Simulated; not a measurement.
# V2O5 (layers cut from the bulk crystal): band gap by G0W0 on PBEsol, part 4 of 4

Wanted: the gap of V2O5 (layers cut from the bulk crystal) with a many-body correction, and the time that it takes.

PBEsol, then G0W0 on it, plane waves, PAW. Known limits of the many-body steps: finite bands, screening cutoff and k mesh; no spin-orbit coupling in G0W0; no spin polarisation; screening cutoff under 40 eV in some runs.

So far. Step 3 (Bands along the symmetry lines): Over mesh and path the gap is 2.293 eV, from k = (0.500, 0.500, 0.000) to k = (0.500, 0.400, 0.000). The least direct gap found is 2.302 eV, at k = (0.500, 0.450, 0.000). On the 4×4×1 mesh alone the same run gives 2.310 eV, so that mesh misses an edge of PBEsol: 2.310 − 2.293 = +0.017 eV. The program's warnings for this run: xc potential rough in thin density.

## 5. Spin-orbit coupling in PBEsol

This run has two-component orbitals with spin-orbit coupling.

This step: DFT, PBEsol with spin-orbit coupling, plane waves, PAW; PAW set soft_1.

input.yaml

```yaml
crystal:
  lattice:
    - [6.2321272406, 0.0138519239, 0.0]
    - [1.6050157544, 6.2422893518, 0.0]
    - [0.0, 0.0, 32.3]
  atoms:
    - { symbol: O, position: [0.6548563055, 0.8853358069, 0.4299229422] }
    - { symbol: O, position: [0.9652492083, 0.307019585, 0.4410496874] }
    - { symbol: O, position: [0.0088111111, 0.8787485282, 0.4777852016] }
    - { symbol: V, position: [0.7191148331, 0.8830084327, 0.4767225207] }
    - { symbol: V, position: [0.8686038878, 0.3376915269, 0.486295923] }
    - { symbol: O, position: [0.659620787, 0.1868788248, 0.4930962243] }
    - { symbol: O, position: [0.7583868568, 0.6100831308, 0.4948866658] }
    - { symbol: O, position: [0.3379892575, 0.5249390607, 0.5051133342] }
    - { symbol: O, position: [0.4367553273, 0.9481433666, 0.5069037757] }
    - { symbol: V, position: [0.2277722265, 0.7973306645, 0.513704077] }
    - { symbol: V, position: [0.3772612812, 0.2520137588, 0.5232774793] }
    - { symbol: O, position: [0.0875650032, 0.2562736632, 0.5222147984] }
    - { symbol: O, position: [0.131126906, 0.8280026064, 0.5589503126] }
    - { symbol: O, position: [0.4415198088, 0.2496863845, 0.5700770578] }
  periodic: [true, true, false]
kpoints:
  mp_grid: { grid: [4, 4, 1] }
  band_path:
    path:
      - [0.0, 0.0, 0.0]
      - [0.5, 0.0, 0.0]
      - [0.5, 0.5, 0.0]
      - [0.0, 0.5, 0.0]
      - [0.5, 0.4, 0.0]
      - [0.5, 0.45, 0.0]
    npoints: 1
hamiltonian:
  xc: pbesol
  pseudopotentials: { kind: paw_fr, paw: { folder: soft_1 }, xc_functional: pbe }
scf:
  occupations: { method: fixed }
  n_extra_bands: 16
magnetization:
  noncollinear: true
  spin_orbit: true
output:
  eigenvalues: true
  forces: true
  stress: true
  write_density: true
  write_potential: true
  elf: true
  volumetric_format: npy
```

On the command line:

```
$ dft run input.yaml --threads 2 --pin off --max-ram 73728MiB --backend cuda --events-out ev --progress --plain --runs-dir out --devices 1 --max-vram 13GiB
```

Numbers of over 12 decimals in the logs are rounded to 6 here.

The log of the run:

```text
[...]
GPUs: using 1 of 1 available (devices: 1).
[...]
non-collinear run that drives no moment, with spin-orbit: no starting moment large enough to seed its density (crystal.atoms[].spin), no starting occupations that ask for one, no magnetisation constraint and no magnetic field, so the semilocal B_xc is pinned to zero
[...]
GPU FFT provider: cuFFT
GPU libraries: cuBLAS 13.8.2, cuFFT 12.4.0, cuSOLVER 12.3.4
Crystal: 14 atoms, lattice volume = 1255.840 Å³
Basis set: ecut = 420 eV, 24541 PW (Γ), exchange–correlation on 90×90×432 points (8 copies of the dense FFT grid, shifted against one another)
Bands: 128, of which v1, the nominal top of the filled ones, is band 112 counted from 1 (111 counted from 0)
Symmetry: 2 space group operations + 2 with time reversal
[...]
k-points: 10 of 16
Projection manifold: j_resolved (fully-relativistic pseudo-atomic orbitals)
[...]
GPU buffer pool allocated for 437400 grid points (all kernels)
[...]
SCF iter   1: F=—  HF=-17174.595394 eV  |F-HF|=—  |Δ(HF+E_count)|=         —  Δρ=8.65e-2  dr2=9.70e1  dr2_m=0.00e0 (ungated)  ethr=3.10e-3  |M|=0.00e0 ∫|m|=0.00e0 μB  |m|>n=0.0e0 m-floor=0.0e0 τ_xc=0.0e0  β_m=0.30  ⟨swp⟩=6.6  Hψ=3233  notcnv=0  defer=120
[...]
spin=Noncollinear: Resta preconditioning applied to the charge; magnetization (m_x, m_y, m_z) channels mix plain (no charge-response kernel on spin).
[...]
Free energy (F): -17156.231361 eV
[...]
Internal energy: -17156.231361 eV  (E = F + TS)
E sigma→0 (E₀):  -17156.231361 eV
Fermi energy:    -8.878184 eV
[...]
--- Forces (eV/Å), atoms counted from 1 ---
  atom   1  O      0.00036268    -0.00051508    -0.01787769
  atom   2  O     -0.00059676     0.00030311    -0.01360539
  atom   3  O     -0.00490114     0.00325753    -0.00549740
  atom   4  V      0.00237419     0.00084867    -0.01184485
  atom   5  V     -0.00476466    -0.00105267    -0.01282117
  atom   6  O     -0.00316390    -0.00141101    -0.00122094
  atom   7  O     -0.00103130     0.00233278    -0.00154006
  atom   8  O      0.00103130    -0.00233278     0.00154006
  atom   9  O      0.00316390     0.00141101     0.00122094
  atom  10  V      0.00476466     0.00105267     0.01282117
  atom  11  V     -0.00237419    -0.00084867     0.01184485
  atom  12  O      0.00490114    -0.00325753     0.00549740
  atom  13  O      0.00059676    -0.00030311     0.01360539
  atom  14  O     -0.00036268     0.00051508     0.01787769
  max |Σ_I F_I| component: 6.94e-18 eV/Å
--- 2D stress c σ (N/m, compression-positive) ---
        0.405629      -0.005686       0.000000
       -0.005686       0.404274       0.000000
        0.000000       0.000000       0.000000
  P = ½ c Tr σ = 0.4050 N/m
--- Band table (eV; the first three rows and the last of 10) ---
  k-point 0: bands = [... 108 lower, -9.0244, -9.0244, -8.9747, -8.9747, -6.1954, -6.1954, -6.1646, -6.1646, ... 12 higher]
  k-point 1: bands = [... 108 lower, -8.9632, -8.9632, -8.9427, -8.9427, -6.2390, -6.2390, -6.2182, -6.2182, ... 12 higher]
  k-point 2: bands = [... 108 lower, -9.0115, -9.0115, -8.9318, -8.9318, -6.2896, -6.2896, -6.2628, -6.2628, ... 12 higher]
  k-point 9: bands = [... 108 lower, -9.0876, -9.0876, -8.8782, -8.8782, -6.5680, -6.5680, -6.5629, -6.5629, ... 12 higher]
[key lines of the parts left out:]
SCF converged after 15 iterations
Magnetization: |M| = 0.0000 μB,  M = (+0.0000, +0.0000, +0.0000) μB
```

Wall time 15 s (1 × NVIDIA H100 80GB HBM3 (shared by 6 runs) with 2 threads of AMD EPYC 7R13 (Zen 3), shared host); peak memory 2.9 GiB; 19 s of CPU time.

This step gave:

```
gap                             : 2.292 eV
valence top at                  : S
conduction bottom at            : k = (0.500, 0.400, 0.000)
least direct gap                : 2.302 eV
cell height                     : 32.3 Å
thickness between outer atoms   : 4.527 Å
ionisation potential (top face) : 8.878 eV
electron affinity (top face)    : 6.586 eV
```

Over mesh and listed points the gap is 2.292 eV, from k = (0.500, 0.500, 0.000) to k = (0.500, 0.400, 0.000). The least direct gap found is 2.302 eV, at k = (0.500, 0.450, 0.000). On the 4×4×1 mesh alone the same run gives 2.310 eV, so that mesh misses an edge of PBEsol+SOC: 2.310 − 2.292 = +0.018 eV. PBEsol+SOC against PBEsol: 2.292 − 2.293 = −0.001 eV, with the same mesh, set of files (read in its fully relativistic form for the spin-orbit run) and cutoff, and both edges at the same k points. The spin-orbit run sees mesh and listed points alone, so its gap is an upper bound: the coupling can move an edge off these points, and the change over the zone, its sign included where it is small, is not known. The program's warnings for this run: xc potential rough in thin density.

## 6. The runs together

Each gap is the least one over the points named; times are wall times on shared hosts, not benchmarks. A G0W0 time includes the run's own self-consistent start. Runs with listed points see these and the mesh alone, so an edge that moves elsewhere is missed. Rows marked * are further runs, not shown as steps, whose inputs differ from the G0W0 step on the same start in the columns given; solver thresholds can differ too. Rows marked ? have an edge level that the program doubts. Symmetry makes (0.500, 0.500, 0.000) and (-0.500, -0.500, 0.000) one point.

```csv
level,mesh,"files, cutoff","bands summed, screening",points,gap (eV),valence top,conduction bottom,least direct gap (eV),time
PBEsol,4×4×1,"soft_1 PAW, 420 eV",-,mesh and path,2.293,"(0.500, 0.500, 0.000)","(0.500, 0.400, 0.000)",2.302,16 s
PBEsol+SOC,4×4×1,"soft_1 PAW, 420 eV",-,mesh and listed points,2.292,"(0.500, 0.500, 0.000)","(0.500, 0.400, 0.000)",2.302,15 s
G0W0@PBEsol*?,4×4×1,"soft_1 PAW, 420 eV","671, 36 eV",all 10 irreducible mesh points,5.245,"(-0.500, -0.500, 0.000)","(-0.500, -0.500, 0.000)",5.245,77 s
G0W0@PBEsol?,4×4×1,"soft_1 PAW, 420 eV","1550, 65 eV",all 10 irreducible mesh points,4.867,"(-0.500, -0.500, 0.000)","(-0.500, -0.500, 0.000)",4.867,2.7 min
```

## 7. Summary of results

```
PBEsol gap over mesh and path                       : 2.293 eV, from k = (0.500, 0.500, 0.000) to k = (0.500, 0.400, 0.000)
G0W0@PBEsol gap over all 10 irreducible mesh points : 4.867 eV, direct, at k = (-0.500, -0.500, 0.000)
PBEsol+SOC gap over mesh and listed points          : 2.292 eV
GW settings                                         : 4×4×1 mesh, 1494 empty bands, screening to 65 eV, PAW set soft_1 files
known limits                                        : finite bands, screening cutoff and k mesh; no spin-orbit coupling in G0W0; no spin polarisation; screening cutoff under 40 eV in some runs
```

In words: Over all 10 irreducible mesh points the G0W0 gap is 4.867 eV, direct, at k = (-0.500, -0.500, 0.000). The PBEsol gap of this run on the mesh is 2.310 eV. The two states that bound the G0W0 gap lie that far apart at the start, so the correction of the gap is 4.867 − 2.310 = +2.557 eV. The valence state moves by −9.419 − (−8.878) = −0.541 eV and the conduction state by −4.552 − (−6.568) = +2.016 eV, on the run's own scale; how far single levels stand from their limit in bands is not shown. Over mesh and path, PBEsol puts the conduction bottom at k = (0.500, 0.400, 0.000), where no G0W0 correction was computed. The G0W0 gap over the whole zone is therefore not known from this run; at its settings it can only be equal to or under the 4.867 eV found, and no correction is carried over from another point. For the start itself the gap is 2.293 eV over mesh and path and 2.310 eV on the mesh of the G0W0 run. From 671 bands and 36 eV to 1550 bands and 65 eV the gap moves by 4.867 − 5.245 = −0.378 eV; bands and screening cutoff rise together, so their parts are not told apart. The states that bound the gap change along the series, so no limit is drawn and it is not known. PBEsol+SOC against PBEsol: 2.292 − 2.293 = −0.001 eV, with the same mesh, set of files (read in its fully relativistic form for the spin-orbit run) and cutoff, and both edges at the same k points. The spin-orbit run sees mesh and listed points alone, so its gap is an upper bound: the coupling can move an edge off these points, and the change over the zone, its sign included where it is small, is not known. What spin-orbit coupling does to the G0W0 levels was not computed, so no sum with the G0W0 gap is formed. For the G0W0 step: the program's warnings for this run: metallic iterate. The program marks 40 of the 80 corrected levels as in doubt (energies apart), among them the conduction bottom. For the further run with 671 bands on the 4×4×1 mesh, the program warns: metallic iterate. The G0W0 runs are scalar-relativistic. The runs have no spin polarisation, and the cell holds V; whether a magnetic state lies lower is not shown here. Where d states form a band edge, one-shot GW is known to depend on its start; the orbital character of the edges was not analysed here. No pair of G0W0 runs that differ in the mesh alone is shown (4×4×1 is a supercell whose nearest images lie 25 Å apart), so the error from the mesh is not known here. G0W0 is shown with one set of atomic data (soft_1 PAW), so the error from the files is not known here. A screening cutoff under 40 eV is crude: G0W0@PBEsol with 671 bands at 36 eV.

[Paths, hosts, dates, memory and timing lines, banners, echoed tables and standing remarks are left out of the program output.]

[Logs are printed without paths, hosts, clocks, repeated set-up lines and the standing remarks that a program may print on its own settings, such as how far it seeks lower states.]

[Runs of the session that timed out or met a known fault of the program may be left out.]

[Cells called generated may have been cut or substituted from an entry of the Crystallography Open Database or the Materials Project.]

[Hosts, paths, dates, database ids (printed as entryN), source tags and the programs' standing remarks are cut or masked in the printed files.]
